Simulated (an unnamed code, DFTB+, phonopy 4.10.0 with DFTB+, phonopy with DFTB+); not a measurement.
# Sr3AsN (Pm-3m): cheap methods against DFT phonons, part 4 of 4

What does a cheap method lose on the vibrations of Sr3AsN (Pm-3m)?

unnamed code; DFT LDA, scalar-relativistic, plane waves, PAW (first level; the others are named where they enter).

So far, highest frequency (cm⁻¹): step 5 (reference phonons by linear response, LDA) 454; step 7 (from forces to phonons, DFTB+ GFN1-xTB) 396; step 11 (force constants by phonopy, DFTB+ GFN1-xTB (own cell)) 635.

**13. Displaced cells, DFTB+ GFN2-xTB**

Extended tight binding keeps a minimal basis and fitted matrix elements, to save cost against DFT; its parameters were fitted to molecules.

This step: GFN2-xTB tight binding, periodic (DFTB+ 25.1).

forces.py reads:

```python
import os
import numpy as np
from ase.io import read, write
from ase.units import Rydberg
from ase.calculators.dftb import Dftb
from glob import glob

def calculator(label):
    return Dftb(label=label, directory=label, kpts={'size': (3, 3, 3), 'gamma': True}, Hamiltonian_='xTB', Hamiltonian_Method='GFN2-xTB', Hamiltonian_SCCTolerance=1e-8, Hamiltonian_MaxSCCIterations=200, Hamiltonian_Filling='Fermi { Temperature [K] = 300 }', Hamiltonian_Mixer='Broyden { MixingParameter = 0.1 }')

forces = []
for name in sorted(glob('POSCAR-*')):
    atoms = read(name, format='vasp')
    atoms.calc = calculator(name.replace('POSCAR', 'disp'))
    forces.append(atoms.get_forces())
    print(name, 'energy', round(atoms.get_potential_energy(), 6), 'eV  largest force', round(float(abs(forces[-1]).max()), 5), 'eV/A', flush=True)
np.save('forces.npy', np.array(forces))
```

POSCAR reads:

```
Sr As N 
 1.0000000000000000
     4.9833284701000000    0.0000000000000000    0.0000000000000000
     0.0000000000000000    4.9833284701000000    0.0000000000000000
     0.0000000000000000    0.0000000000000000    4.9833284701000000
 Sr  As  N  
   3   1   1
Direct
  0.0000000000000000  0.4999999999999999  0.4999999999999999
  0.4999999999999999  0.0000000000000000  0.4999999999999999
  0.4999999999999999  0.4999999999999999  0.0000000000000000
  0.0000000000000000  0.0000000000000000  0.0000000000000000
  0.4999999999999999  0.4999999999999999  0.4999999999999999
```

displace.py reads:

```python
import phonopy
from phonopy.interface.calculator import read_crystal_structure, write_supercells_with_displacements
cell, info = read_crystal_structure('POSCAR', interface_mode='vasp')
ph = phonopy.Phonopy(cell, supercell_matrix=[2, 2, 2], primitive_matrix='P')
ph.generate_displacements(distance=0.01)
write_supercells_with_displacements('vasp', ph.supercell, ph.supercells_with_displacements)
ph.save('phonopy_disp.yaml')
print(len(ph.supercells_with_displacements), 'displaced supercells of', len(ph.supercell), 'atoms')
```

On the command line:

```sh
python displace.py
OMP_NUM_THREADS=2 python forces.py
```

The log of the run:

```text
POSCAR-001 energy -1488.648838 eV  largest force 0.0549 eV/A
POSCAR-002 energy -1488.649304 eV  largest force 0.0117 eV/A
POSCAR-003 energy -1488.649017 eV  largest force 0.02687 eV/A
```

The largest force components lie between 0.012 and 0.055 eV/Å.

**14. Force constants by phonopy, DFTB+ GFN2-xTB**

phonons.py reads:

```python
import numpy as np
import phonopy

ph = phonopy.load('phonopy_disp.yaml', produce_fc=False, is_nac=False)
f = np.load('forces.npy')
ph.forces = f - f.mean(axis=1, keepdims=True)
ph.produce_force_constants()
ph.symmetrize_force_constants()
ph.run_mesh([2, 2, 2], is_gamma_center=True)
m = ph.get_mesh_dict()
for q, w, x in zip(m['qpoints'], m['weights'], m['frequencies']):
    print('q', np.round(q, 4), 'weight', w, 'THz', np.round(x, 3))
ph.run_mesh([15, 15, 15], is_gamma_center=True)
ph.run_thermal_properties(temperatures=[100, 300], cutoff_frequency=0.05)
for t, F, S, C in zip(*ph.thermal_properties.thermal_properties):
    print(f'T {t:.0f} K  F {F:.3f} kJ/mol  S {S:.3f} J/K/mol  Cv {C:.3f} J/K/mol')
```

On the command line:

```sh
python phonons.py
```

The log of the run:

```text
<dir> DeprecationWarning: get_mesh_dict() is deprecated. Use the mesh property to access the Mesh result object; its qpoints, weights, frequencies, eigenvectors, and group_velocities attributes replace the dict keys.
  m = ph.get_mesh_dict()
q [0. 0. 0.] weight 1 THz [-1.357 -1.357 -1.357 -0.    -0.     0.     1.89   1.89   1.89   3.823
  3.823  3.823  6.482  6.482  6.482]
q [-0.5  0.   0. ] weight 3 THz [0.622 0.622 1.658 1.658 2.472 2.472 2.57  2.642 3.385 3.767 3.767 4.694
 6.453 6.453 6.959]
q [-0.5 -0.5  0. ] weight 3 THz [-1.677  2.543  2.594  2.594  2.757  2.757  3.513  3.557  3.557  4.291
  4.538  5.634  6.528  7.87   7.87 ]
q [-0.5 -0.5 -0.5] weight 1 THz [2.513 2.513 2.513 2.668 2.668 2.668 4.402 4.402 4.698 4.698 4.698 6.22
 8.25  8.25  8.25 ]
T 100 K  F 7.664 kJ/mol  S 81.492 J/K/mol  Cv 89.018 J/K/mol
T 300 K  F -21.844 kJ/mol  S 197.247 J/K/mol  Cv 115.116 J/K/mol
```

Numbers from this step:

```
share of modes beyond 3i cm⁻¹ on the dense interpolated mesh       : 0.0401
lowest frequency on the path                                       : -55.94 cm⁻¹
highest optical zone-centre mode (no LO-TO term)                   : 216.2 cm⁻¹
lowest optical zone-centre mode                                    : -45.27 cm⁻¹
lowest mode on the q mesh (acoustic ones at the zone centre apart) : -55.94 cm⁻¹
```

No LO-TO term; unit eigenvectors of the mass-weighted matrix. Modes at Γ, with each element's share of the kinetic energy (negative means imaginary):

| mode | frequency (cm⁻¹) | symmetry | Sr % | As % | N % |
| --- | --- | --- | --- | --- | --- |
| 1 | -45.3 | T1u | 27 | 72 | 1 |
| 2 | -45.3 | T1u | 27 | 72 | 1 |
| 3 | -45.3 | T1u | 27 | 72 | 1 |
| 4 | 0.0 | T1u | 75 | 21 | 4 |
| 5 | 0.0 | T1u | 75 | 21 | 4 |
| 6 | 0.0 | T1u | 75 | 21 | 4 |
| 7 | 63.0 | T2u | 100 | 0 | 0 |
| 8 | 63.0 | T2u | 100 | 0 | 0 |
| 9 | 63.0 | T2u | 100 | 0 | 0 |
| 10 | 127.5 | T1u | 69 | 6 | 24 |
| 11 | 127.5 | T1u | 69 | 6 | 24 |
| 12 | 127.5 | T1u | 69 | 6 | 24 |
| 13 | 216.2 | T1u | 29 | 0 | 71 |
| 14 | 216.2 | T1u | 29 | 0 | 71 |
| 15 | 216.2 | T1u | 29 | 0 | 71 |

Displacements in mode 2 (-45.3 cm⁻¹), the largest set to 1:
```
Sr1  0.00  0.24 -0.40
Sr2 -0.01  0.06 -0.40
Sr3 -0.01  0.24 -0.10
As4  0.02 -0.61  1.00
N5   0.00 -0.14  0.23
```

Displacements in mode 7 (63.0 cm⁻¹), the largest set to 1:
```
Sr1  0.00 -1.00 -0.05
Sr2 -0.06  0.00  0.05
Sr3  0.06  1.00  0.00
As4  0.00  0.00  0.00
N5   0.00  0.00  0.00
```

Frequencies (cm⁻¹) at each irreducible wavevector; negative means imaginary. Frequencies by wavevector:

| q (fractions) | star | mode 1 | mode 2 | mode 3 | mode 4 | mode 13 | mode 14 | mode 15 |
| --- | --- | --- | --- | --- | --- | --- | --- | --- |
| 0 0 0 | 1 | -45.27 | -45.27 | -45.27 | 0 | 216.2 | 216.2 | 216.2 |
| -0.5 0 0 | 3 | 20.75 | 20.75 | 55.3 | 55.3 | 215.3 | 215.3 | 232.1 |
| -0.5 -0.5 0 | 3 | -55.94 | 84.82 | 86.54 | 86.54 | 217.8 | 262.5 | 262.5 |
| -0.5 -0.5 -0.5 | 1 | 83.84 | 83.84 | 83.84 | 89 | 275.2 | 275.2 | 275.2 |

The thermal lines of the log leave the imaginary modes out and are not taken as results.

The top of the spectrum, reached at another wavevector, goes from 454 cm⁻¹ in the first level to 275 cm⁻¹ in the same cell, which was relaxed with LDA and not with GFN2-xTB.

**15. Side by side: unnamed-code LDA and DFTB+ GFN2-xTB**

Modes are paired by rank here, not by symmetry.

Numbers from this step:

- root-mean-square difference: 73.93 cm⁻¹
- largest difference: 221.5 cm⁻¹

The 12 of 57 modes that differ most. Frequencies side by side:

| q (reciprocal lattice) | mode | unnamed-code LDA (cm⁻¹) | DFTB+ GFN2-xTB (cm⁻¹) |
| --- | --- | --- | --- |
| 0 0 0 | 4 | 49.31 | -45.27 |
| 0 0 0 | 5 | 49.31 | -45.27 |
| 0 0 0 | 6 | 49.31 | -45.27 |
| 0 0 -0.5 | 15 | 453.6 | 232.1 |
| 0 -0.5 -0.5 | 14 | 423.9 | 262.5 |
| 0 -0.5 -0.5 | 15 | 423.9 | 262.5 |
| -0.5 -0.5 -0.5 | 1 | -48.41 | 83.84 |
| -0.5 -0.5 -0.5 | 2 | -48.41 | 83.84 |
| -0.5 -0.5 -0.5 | 3 | -48.41 | 83.84 |
| -0.5 -0.5 -0.5 | 13 | 440.1 | 275.2 |
| -0.5 -0.5 -0.5 | 14 | 440.1 | 275.2 |
| -0.5 -0.5 -0.5 | 15 | 440.1 | 275.2 |

Differences on the mesh leave out the acoustic modes at Γ and count each listed wavevector once.

The largest difference on the solved modes is 221.5 cm⁻¹, 49 % of the first level's highest frequency, between 454 and 232 cm⁻¹ as paired by rank.

**16. All levels side by side**

Results are set side by side.

The reference's highest value is that of its solved modes. Ladder, by row:

| level | volume (Å³/atom) | highest (cm⁻¹) | mean of the real modes (cm⁻¹) | deepest imaginary point, path included (cm⁻¹; 0: none) | zero-point energy (eV/cell) | CPU time (s) |
| --- | --- | --- | --- | --- | --- | --- |
| unnamed-code LDA | 24.75 | 453.6 | 161.3 | -50.4 | – | 464.3 |
| DFTB+ GFN1-xTB | 24.75 | 395.6 | 154.1 | 0 | 0.1433 | – |
| DFTB+ GFN1-xTB (own cell) | 22.41 | 634.8 | 238.2 | 0 | 0.2216 | – |
| DFTB+ GFN2-xTB | 24.75 | 275.2 | 128.8 | -55.9 | – | – |

The highest mode spans 275.2 to 634.8 cm⁻¹ over the rows.

**17. Summary of results**

| Item | Value |
| --- | --- |
| space group after relaxation | Pm-3m |
| volume per atom | 24.8 Å³ |
| gap on the k-mesh | 0.279 eV |
| highest optical zone-centre mode (no LO-TO term) (first level) | 271.4 cm⁻¹ |
| lowest mode on the q mesh (acoustic ones at the zone centre apart) (first level) | -50.4 cm⁻¹ |
| highest frequency, unnamed-code LDA | 453.6 cm⁻¹ |
| highest frequency, DFTB+ GFN1-xTB | 395.6 cm⁻¹ |
| highest frequency, DFTB+ GFN1-xTB (own cell) | 634.8 cm⁻¹ |
| highest frequency, DFTB+ GFN2-xTB | 275.2 cm⁻¹ |

In words: In the first level's cell, DFTB+ GFN1-xTB misses unnamed-code LDA by 9.1 %, and DFTB+ GFN2-xTB, the farthest, misses it by 16 % of its highest frequency (root mean square). Each in its own relaxed cell, DFTB+ GFN1-xTB misses unnamed-code LDA by 23 % of its highest frequency (root mean square). With unnamed-code LDA, Sr3AsN is unstable, with a mode at 50i cm⁻¹, and its spectrum reaches 454 cm⁻¹. The unnamed code's log warns that its response is not converged in the k mesh. Imaginary modes count as negative numbers here; near zero a small change of the force constants moves a frequency far, so these shares overstate differences in soft modes and another measure could rank the levels otherwise. Where modes are paired by rank, a crossing of modes can hide larger changes than these shares show. On stability, DFTB+ GFN1-xTB and DFTB+ GFN1-xTB (own cell) disagree with the reference. No LO-TO term was added to the displaced-cell results, so polar modes near Γ lack their splitting. Fitted and semiempirical models are trusted only near the systems that they were fitted to. These are harmonic frequencies at zero temperature: anharmonic shifts and linewidths and thermal expansion are left out. The unnamed code's log warns that force constants on this k mesh are to be taken as unconverged. The unnamed code marks its own field response as not converged. The structure comes from a database and need not be the phase that is stable at ambient conditions.

[Host names and launcher messages were left out of these logs when they were recorded.]

[Logs are printed without paths, hosts, clocks, repeated set-up lines and the standing remarks that a program may print on its own settings, such as how far it seeks lower states.]

[Hosts, paths, dates, database ids (printed as entryN), source tags and the programs' standing remarks are cut or masked in the printed files.]
